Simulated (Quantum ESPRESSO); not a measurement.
# AlN (P6_3mc): thermal conductivity from displaced supercells, part 2 of 5

Aim: the lattice thermal conductivity of AlN, from forces on displaced supercells.

Quantum ESPRESSO 7.5; DFT LDA, scalar-relativistic, plane waves, GBRV ultrasoft pseudopotentials.

So far. Step 2 (A first coarse run): The start is under -3.8 GPa at this level and looks like an insulator or semiconductor on this mesh.

The database entry behind the starting cell differs from later determinations by our own check (inner coordinate u about 0.002 short), so it need not match the best structure at ambient conditions.

### Step 3. Relaxation

Phonons are second derivatives about a minimum, so cell and atoms are relaxed first, inside the symmetry of the start.

relax.in reads:

```
 &control
    calculation='vc-relax',
    prefix='x',
    outdir='./tmp',
    pseudo_dir='./pseudo',
    tprnfor=.true.,
    tstress=.true.,
    forc_conv_thr=2.0d-05,
    etot_conv_thr=1.0d-07,
    nstep=40,
 /
 &system
    ibrav=0,
    nat=4,
    ntyp=2,
    ecutwfc=45.0,
    ecutrho=270.0,
    occupations='fixed',
    nbnd=10,
 /
 &electrons
    conv_thr=1.0d-11,
    mixing_beta=0.7,
    electron_maxstep=100,
 /
 &ions
 /
 &cell
    press_conv_thr=0.1,
 /
ATOMIC_SPECIES
 Al     26.9815  Al.upf
 N      14.0070  N.upf
CELL_PARAMETERS angstrom
     3.113000000    0.000000000    0.000000000
    -1.556500000    2.695937082    0.000000000
     0.000000000    0.000000000    4.981000000
ATOMIC_POSITIONS crystal
 Al     0.333333333   0.666666667   0.000000000
 Al     0.666666667   0.333333333   0.500000000
 N      0.333333333   0.666666667   0.380000000
 N      0.666666667   0.333333333   0.880000000
K_POINTS automatic
 9 9 6 0 0 0
```

The run is started by

```sh
OMP_NUM_THREADS=1 mpirun -n 8 pw.x -nk 8 -in relax.in > relax.out
```

Output:

```text
[banner, memory and clock lines left out]
Program PWSCF v.7.5

     Message from routine setup:
     using ibrav=0 with symmetry is DISCOURAGED, use correct ibrav instead

     G-vector sticks info

     bravais-lattice index     =            0
     lattice parameter (alat)  =       5.8827  a.u.
     unit-cell volume          =     282.0993 (a.u.)^3
     number of atoms/cell      =            4
     number of atomic types    =            2
     number of electrons       =        16.00
     number of Kohn-Sham states=           10
     kinetic-energy cutoff     =      45.0000  Ry
     charge density cutoff     =     270.0000  Ry
     scf convergence threshold =      1.0E-11
     mixing beta               =       0.7000
     number of iterations used =            8  plain     mixing
     energy convergence thresh.=      1.0E-07
     force convergence thresh. =      2.0E-05
     press convergence thresh. =      1.0E-01
     Exchange-correlation= SLA  PZ   NOGX NOGC
                           (   1   1   0   0   0   0   0)
     nstep                     =           40

     celldm(1)=   5.882717  celldm(2)=   0.000000  celldm(3)=   0.000000
     celldm(4)=   0.000000  celldm(5)=   0.000000  celldm(6)=   0.000000

     crystal axes: (cart. coord. in units of alat)
               a(1) = (   1.000000   0.000000   0.000000 )
               a(2) = (  -0.500000   0.866025   0.000000 )
               a(3) = (   0.000000   0.000000   1.600064 )

     reciprocal axes: (cart. coord. in units 2 pi/alat)
               b(1) = (  1.000000  0.577350 -0.000000 )
               b(2) = (  0.000000  1.154701  0.000000 )
               b(3) = (  0.000000 -0.000000  0.624975 )

     PseudoPot. # 1 for Al read from file:
     ./pseudo/Al.upf
     Pseudo is Ultrasoft + core correction, Zval =  3.0
     Using radial grid of  893 points,  3 beta functions with:
                l(1) =   0
                l(2) =   1
                l(3) =   2
     Q(r) pseudized with  8 coefficients,  rinner =    0.900   0.900   0.900
                                                       0.900   0.900

     PseudoPot. # 2 for N  read from file:
     ./pseudo/N.upf
     Pseudo is Ultrasoft + core correction, Zval =  5.0
     Using radial grid of  729 points,  4 beta functions with:
                l(1) =   0
                l(2) =   0
                l(3) =   1
                l(4) =   1
     Q(r) pseudized with  8 coefficients,  rinner =    0.900   0.900   0.900

     atomic species   valence    mass     pseudopotential
     Al                3.00    26.98150     Al( 1.00)
     N                 5.00    14.00700     N ( 1.00)

     12 Sym. Ops. (no inversion) found ( 6 have fractional translation)

   Cartesian axes

     site n.     atom                  positions (alat units)
         1        Al     tau(   1) = (  -0.0000000   0.5773503   0.0000000  )
         2        Al     tau(   2) = (   0.5000000   0.2886751   0.8000321  )
         3        N      tau(   3) = (  -0.0000000   0.5773503   0.6080244  )
         4        N      tau(   4) = (   0.5000000   0.2886751   1.4080565  )

     number of k points=    48
                       cart. coord. in units 2pi/alat
        k(    1) = (   0.0000000   0.0000000   0.0000000), wk =   0.0041152
        k(    2) = (   0.0000000   0.0000000   0.1041625), wk =   0.0082305
        k(    3) = (   0.0000000   0.0000000   0.2083250), wk =   0.0082305
        k(    4) = (   0.0000000   0.0000000  -0.3124875), wk =   0.0041152
        k(    5) = (   0.0000000   0.1283001   0.0000000), wk =   0.0246914
        k(    6) = (   0.0000000   0.1283001   0.1041625), wk =   0.0493827
        k(    7) = (   0.0000000   0.1283001   0.2083250), wk =   0.0493827
        k(    8) = (   0.0000000   0.1283001  -0.3124875), wk =   0.0246914
        k(    9) = (   0.0000000   0.2566001   0.0000000), wk =   0.0246914
        k(   10) = (   0.0000000   0.2566001   0.1041625), wk =   0.0493827
        k(   11) = (   0.0000000   0.2566001   0.2083250), wk =   0.0493827
        k(   12) = (   0.0000000   0.2566001  -0.3124875), wk =   0.0246914
        k(   13) = (   0.0000000   0.3849002   0.0000000), wk =   0.0246914
        k(   14) = (   0.0000000   0.3849002   0.1041625), wk =   0.0493827
        k(   15) = (   0.0000000   0.3849002   0.2083250), wk =   0.0493827
        k(   16) = (   0.0000000   0.3849002  -0.3124875), wk =   0.0246914
[...]
Dense  grid:    21157 G-vectors     FFT dimensions: (  32,  32,  50)

     Smooth grid:    11561 G-vectors     FFT dimensions: (  25,  25,  48)

     Initial potential from superposition of free atoms

     starting charge      15.9956, renormalised to      16.0000
     Starting wfcs are   16 randomized atomic wfcs

     per-process dynamical memory:    19.2 Mb

     Self-consistent Calculation

     iteration #  1     ecut=    45.00 Ry     beta= 0.70
     Davidson diagonalization with overlap
     ethr =  1.00E-02,  avg # of iterations =  2.5

     total energy              =     -53.51967431 Ry
     estimated scf accuracy    <       1.21728695 Ry

     iteration #  2     ecut=    45.00 Ry     beta= 0.70
     Davidson diagonalization with overlap
     ethr =  7.61E-03,  avg # of iterations =  2.0

     total energy              =     -53.91785782 Ry
     estimated scf accuracy    <       0.83459522 Ry

     iteration #  3     ecut=    45.00 Ry     beta= 0.70
     Davidson diagonalization with overlap
     ethr =  5.22E-03,  avg # of iterations =  2.0

     total energy              =     -54.03942704 Ry
     estimated scf accuracy    <       0.01042170 Ry

     iteration #  4     ecut=    45.00 Ry     beta= 0.70
     Davidson diagonalization with overlap
     ethr =  6.51E-05,  avg # of iterations =  3.6

     total energy              =     -54.04489403 Ry
     estimated scf accuracy    <       0.01243271 Ry

     iteration #  5     ecut=    45.00 Ry     beta= 0.70
     Davidson diagonalization with overlap
     ethr =  6.51E-05,  avg # of iterations =  1.7

     total energy              =     -54.04565434 Ry
     estimated scf accuracy    <       0.00157295 Ry

     iteration #  6     ecut=    45.00 Ry     beta= 0.70
     Davidson diagonalization with overlap
     ethr =  9.83E-06,  avg # of iterations =  2.5

     total energy              =     -54.04565005 Ry
     estimated scf accuracy    <       0.00041767 Ry

     iteration #  7     ecut=    45.00 Ry     beta= 0.70
     Davidson diagonalization with overlap
     ethr =  2.61E-06,  avg # of iterations =  2.8

     total energy              =     -54.04577259 Ry
     estimated scf accuracy    <       0.00000747 Ry

[...]
k(   41) = (   0.2236981   0.5166086  -0.0000000), wk =   0.0493827
        k(   42) = (   0.2236981   0.5166086   0.1047435), wk =   0.0987654
        k(   43) = (   0.2236981   0.5166086   0.2094869), wk =   0.0987654
        k(   44) = (   0.2236981   0.5166086  -0.3142304), wk =   0.0493827
        k(   45) = (   0.3355471   0.5811847  -0.0000000), wk =   0.0082305
        k(   46) = (   0.3355471   0.5811847   0.1047435), wk =   0.0164609
        k(   47) = (   0.3355471   0.5811847   0.2094869), wk =   0.0164609
        k(   48) = (   0.3355471   0.5811847  -0.3142304), wk =   0.0082305

     Dense  grid:    20749 G-vectors     FFT dimensions: (  32,  32,  50)

     Smooth grid:    11343 G-vectors     FFT dimensions: (  25,  25,  40)

     Initial potential from superposition of free atoms

     starting charge      15.9956, renormalised to      16.0000
     Starting wfcs are   16 randomized atomic wfcs

     per-process dynamical memory:    19.6 Mb

     Self-consistent Calculation

[...]
total energy              =     -54.04652121 Ry
[...]
iteration # 17     ecut=    45.00 Ry     beta= 0.70
     Davidson diagonalization with overlap
     ethr =  1.00E-13,  avg # of iterations =  2.2

     total energy              =     -54.04652121 Ry
     estimated scf accuracy    <          2.0E-11 Ry

     iteration # 18     ecut=    45.00 Ry     beta= 0.70
     Davidson diagonalization with overlap
     ethr =  1.00E-13,  avg # of iterations =  1.0

     total energy              =     -54.04652121 Ry
     estimated scf accuracy    <          9.8E-12 Ry

     iteration # 19     ecut=    45.00 Ry     beta= 0.70
     Davidson diagonalization with overlap
     ethr =  1.00E-13,  avg # of iterations =  2.0

     total energy              =     -54.04652121 Ry
     estimated scf accuracy    <          9.5E-13 Ry

     iteration # 20     ecut=    45.00 Ry     beta= 0.70
     Davidson diagonalization with overlap
     ethr =  1.00E-13,  avg # of iterations =  1.0

     total energy              =     -54.04652121 Ry
     estimated scf accuracy    <          5.2E-12 Ry

     iteration # 21     ecut=    45.00 Ry     beta= 0.70
     Davidson diagonalization with overlap
     ethr =  1.00E-13,  avg # of iterations =  1.0

     total energy              =     -54.04652121 Ry
     estimated scf accuracy    <          2.8E-13 Ry

     iteration # 22     ecut=    45.00 Ry     beta= 0.70
     Davidson diagonalization with overlap
     ethr =  1.00E-13,  avg # of iterations =  1.0

     total energy              =     -54.04652121 Ry
     estimated scf accuracy    <          5.6E-13 Ry

     iteration # 23     ecut=    45.00 Ry     beta= 0.70
     Davidson diagonalization with overlap
     ethr =  1.00E-13,  avg # of iterations =  1.0

     total energy              =     -54.04652121 Ry
     estimated scf accuracy    <          4.1E-13 Ry

     iteration # 24     ecut=    45.00 Ry     beta= 0.70
     Davidson diagonalization with overlap
     ethr =  1.00E-13,  avg # of iterations =  1.0

     End of self-consistent calculation

[...]
k =-0.0000-0.0000-0.3142 (  1412 PWs)   bands (ev):

[...]
k =-0.0000 0.1292-0.0000 (  1409 PWs)   bands (ev):

[...]
k =-0.0000 0.1292 0.1047 (  1408 PWs)   bands (ev):

[...]
k =-0.0000 0.1292 0.2095 (  1413 PWs)   bands (ev):

[...]
k =-0.0000 0.1292-0.3142 (  1420 PWs)   bands (ev):

[...]
k =-0.0000 0.2583-0.0000 (  1403 PWs)   bands (ev):

[...]
k =-0.0000 0.2583 0.1047 (  1408 PWs)   bands (ev):

[...]
k =-0.0000 0.2583 0.2095 (  1415 PWs)   bands (ev):

[...]
k =-0.0000 0.2583-0.3142 (  1404 PWs)   bands (ev):

[...]
k =-0.0000 0.3875-0.0000 (  1415 PWs)   bands (ev):

[...]
k =-0.0000 0.3875 0.1047 (  1417 PWs)   bands (ev):

[...]
k =-0.0000 0.3875 0.2095 (  1415 PWs)   bands (ev):

[...]
k =-0.0000 0.3875-0.3142 (  1416 PWs)   bands (ev):

[...]
k =-0.0000 0.5166-0.0000 (  1406 PWs)   bands (ev):

[...]
k =-0.0000 0.5166 0.1047 (  1409 PWs)   bands (ev):

[...]
k =-0.0000 0.5166 0.2095 (  1414 PWs)   bands (ev):

[...]
k =-0.0000 0.5166-0.3142 (  1430 PWs)   bands (ev):

[...]
k = 0.1118 0.5812-0.0000 (  1400 PWs)   bands (ev):

[...]
k = 0.1118 0.5812 0.1047 (  1415 PWs)   bands (ev):

[...]
k = 0.1118 0.5812 0.2095 (  1417 PWs)   bands (ev):

[...]
k = 0.1118 0.5812-0.3142 (  1416 PWs)   bands (ev):

[...]
k = 0.2237 0.3875-0.0000 (  1414 PWs)   bands (ev):

[...]
k = 0.2237 0.3875 0.1047 (  1414 PWs)   bands (ev):

[...]
k = 0.2237 0.3875 0.2095 (  1409 PWs)   bands (ev):

[...]
k = 0.2237 0.3875-0.3142 (  1410 PWs)   bands (ev):

[...]
k = 0.2237 0.5166-0.0000 (  1407 PWs)   bands (ev):

    -5.8934  -5.2718   1.9409   2.9725   3.6880   3.8103   5.0315   5.1939
    12.3097  14.7476

          k = 0.2237 0.5166 0.1047 (  1406 PWs)   bands (ev):

    -5.8453  -5.3036   1.8752   2.5894   3.4086   4.4515   4.8316   5.6100
    12.5658  14.6671

          k = 0.2237 0.5166 0.2095 (  1405 PWs)   bands (ev):

    -5.7166  -5.4000   1.7439   2.1150   3.3745   4.2662   5.4492   6.1299
    13.0667  14.2217

          k = 0.2237 0.5166-0.3142 (  1406 PWs)   bands (ev):

    -5.5504  -5.5504   1.7944   1.7944   3.7331   3.7331   6.1031   6.1031
    13.5822  13.5822

          k = 0.3355 0.5812-0.0000 (  1422 PWs)   bands (ev):

    -5.4831  -5.4831   2.0280   3.1424   3.1424   4.4862   4.5597   4.5597
    11.9338  15.3384

          k = 0.3355 0.5812 0.1047 (  1410 PWs)   bands (ev):

    -5.4704  -5.4704   2.1452   2.7399   2.7399   4.2371   5.0865   5.0865
    12.3471  15.2817

          k = 0.3355 0.5812 0.2095 (  1398 PWs)   bands (ev):

    -5.4446  -5.4446   2.2437   2.2437   2.4869   3.6575   5.8577   5.8577
    13.3371  15.0268

          k = 0.3355 0.5812-0.3142 (  1422 PWs)   bands (ev):

    -5.4315  -5.4315   2.0552   2.0552   3.0180   3.0180   6.2001   6.2001
    14.3753  14.3753

     highest occupied, lowest unoccupied level (ev):     7.0369   11.3913

!    total energy              =     -54.04652121 Ry
     estimated scf accuracy    <          1.4E-15 Ry

     The total energy is the sum of the following terms:
     one-electron contribution =      -1.87196972 Ry
     hartree contribution      =      11.19916163 Ry
     xc contribution           =     -19.61317955 Ry
     ewald contribution        =     -43.76053356 Ry

     convergence has been achieved in  24 iterations

     Forces acting on atoms (cartesian axes, Ry/au):

     atom    1 type  1   force =     0.00000000    0.00000000    0.00000426
     atom    2 type  1   force =     0.00000000    0.00000000    0.00000426
     atom    3 type  2   force =     0.00000000    0.00000000   -0.00000426
     atom    4 type  2   force =    -0.00000000   -0.00000000   -0.00000426

     Total force =     0.000009     Total SCF correction =     0.000000

     Computing stress (Cartesian axis) and pressure

          total   stress  (Ry/bohr**3)                   (kbar)     P=        0.10
   0.00000071  -0.00000000  -0.00000000            0.11       -0.00       -0.00
  -0.00000000   0.00000071  -0.00000000           -0.00        0.11       -0.00
  -0.00000000  -0.00000000   0.00000070           -0.00       -0.00        0.10

     XML data file, charge density, pseudopotentials, collected wavefunctions
```

Elapsed: 9.7 s, on 8 MPI ranks of Arm Neoverse V2, shared host.

The steps of the relaxation:

```csv
step,energy less that of the first step (eV),largest force (eV/Å),volume (Å³)
1,0.0000,0.1150,41.80
2,-0.0103,0.0249,41.00
3,-0.0104,0.0174,41.03
4,-0.0105,0.0043,41.04
5,-0.0105,0.0001,41.03
6,-0.0105,0.0001,41.02
7,-0.0102,0.0001,41.02
```

```
conventional cell, symmetrised  before  after  change
                         a (Å)   3.113  3.092  -0.7 %
                         b (Å)   3.113  3.092  -0.7 %
                         c (Å)   4.981  4.953  -0.6 %
              volume (Å³/atom)   10.45  10.26  -1.9 %
```

This step gave:

| Item | Value |
| --- | --- |
| volume per atom | 10.26 Å³ |
| pressure | 0.01067 GPa |
| gap on the k-mesh | 4.354 eV |

After the last step pw.x solved the final cell once more on a basis chosen for it, which moves the energy without moving the atoms.

(Part 2 of 5 ends here.)

[Logs are printed without paths, hosts, clocks, repeated set-up lines and the standing remarks that a program may print on its own settings, such as how far it seeks lower states.]

[Hosts, paths, dates, database ids (printed as entryN), source tags and the programs' standing remarks are cut or masked in the printed files.]

[A step with changed settings may run another functional than the one named; its input shows which.]

[Of the runs on displaced cells, only some may be shown.]
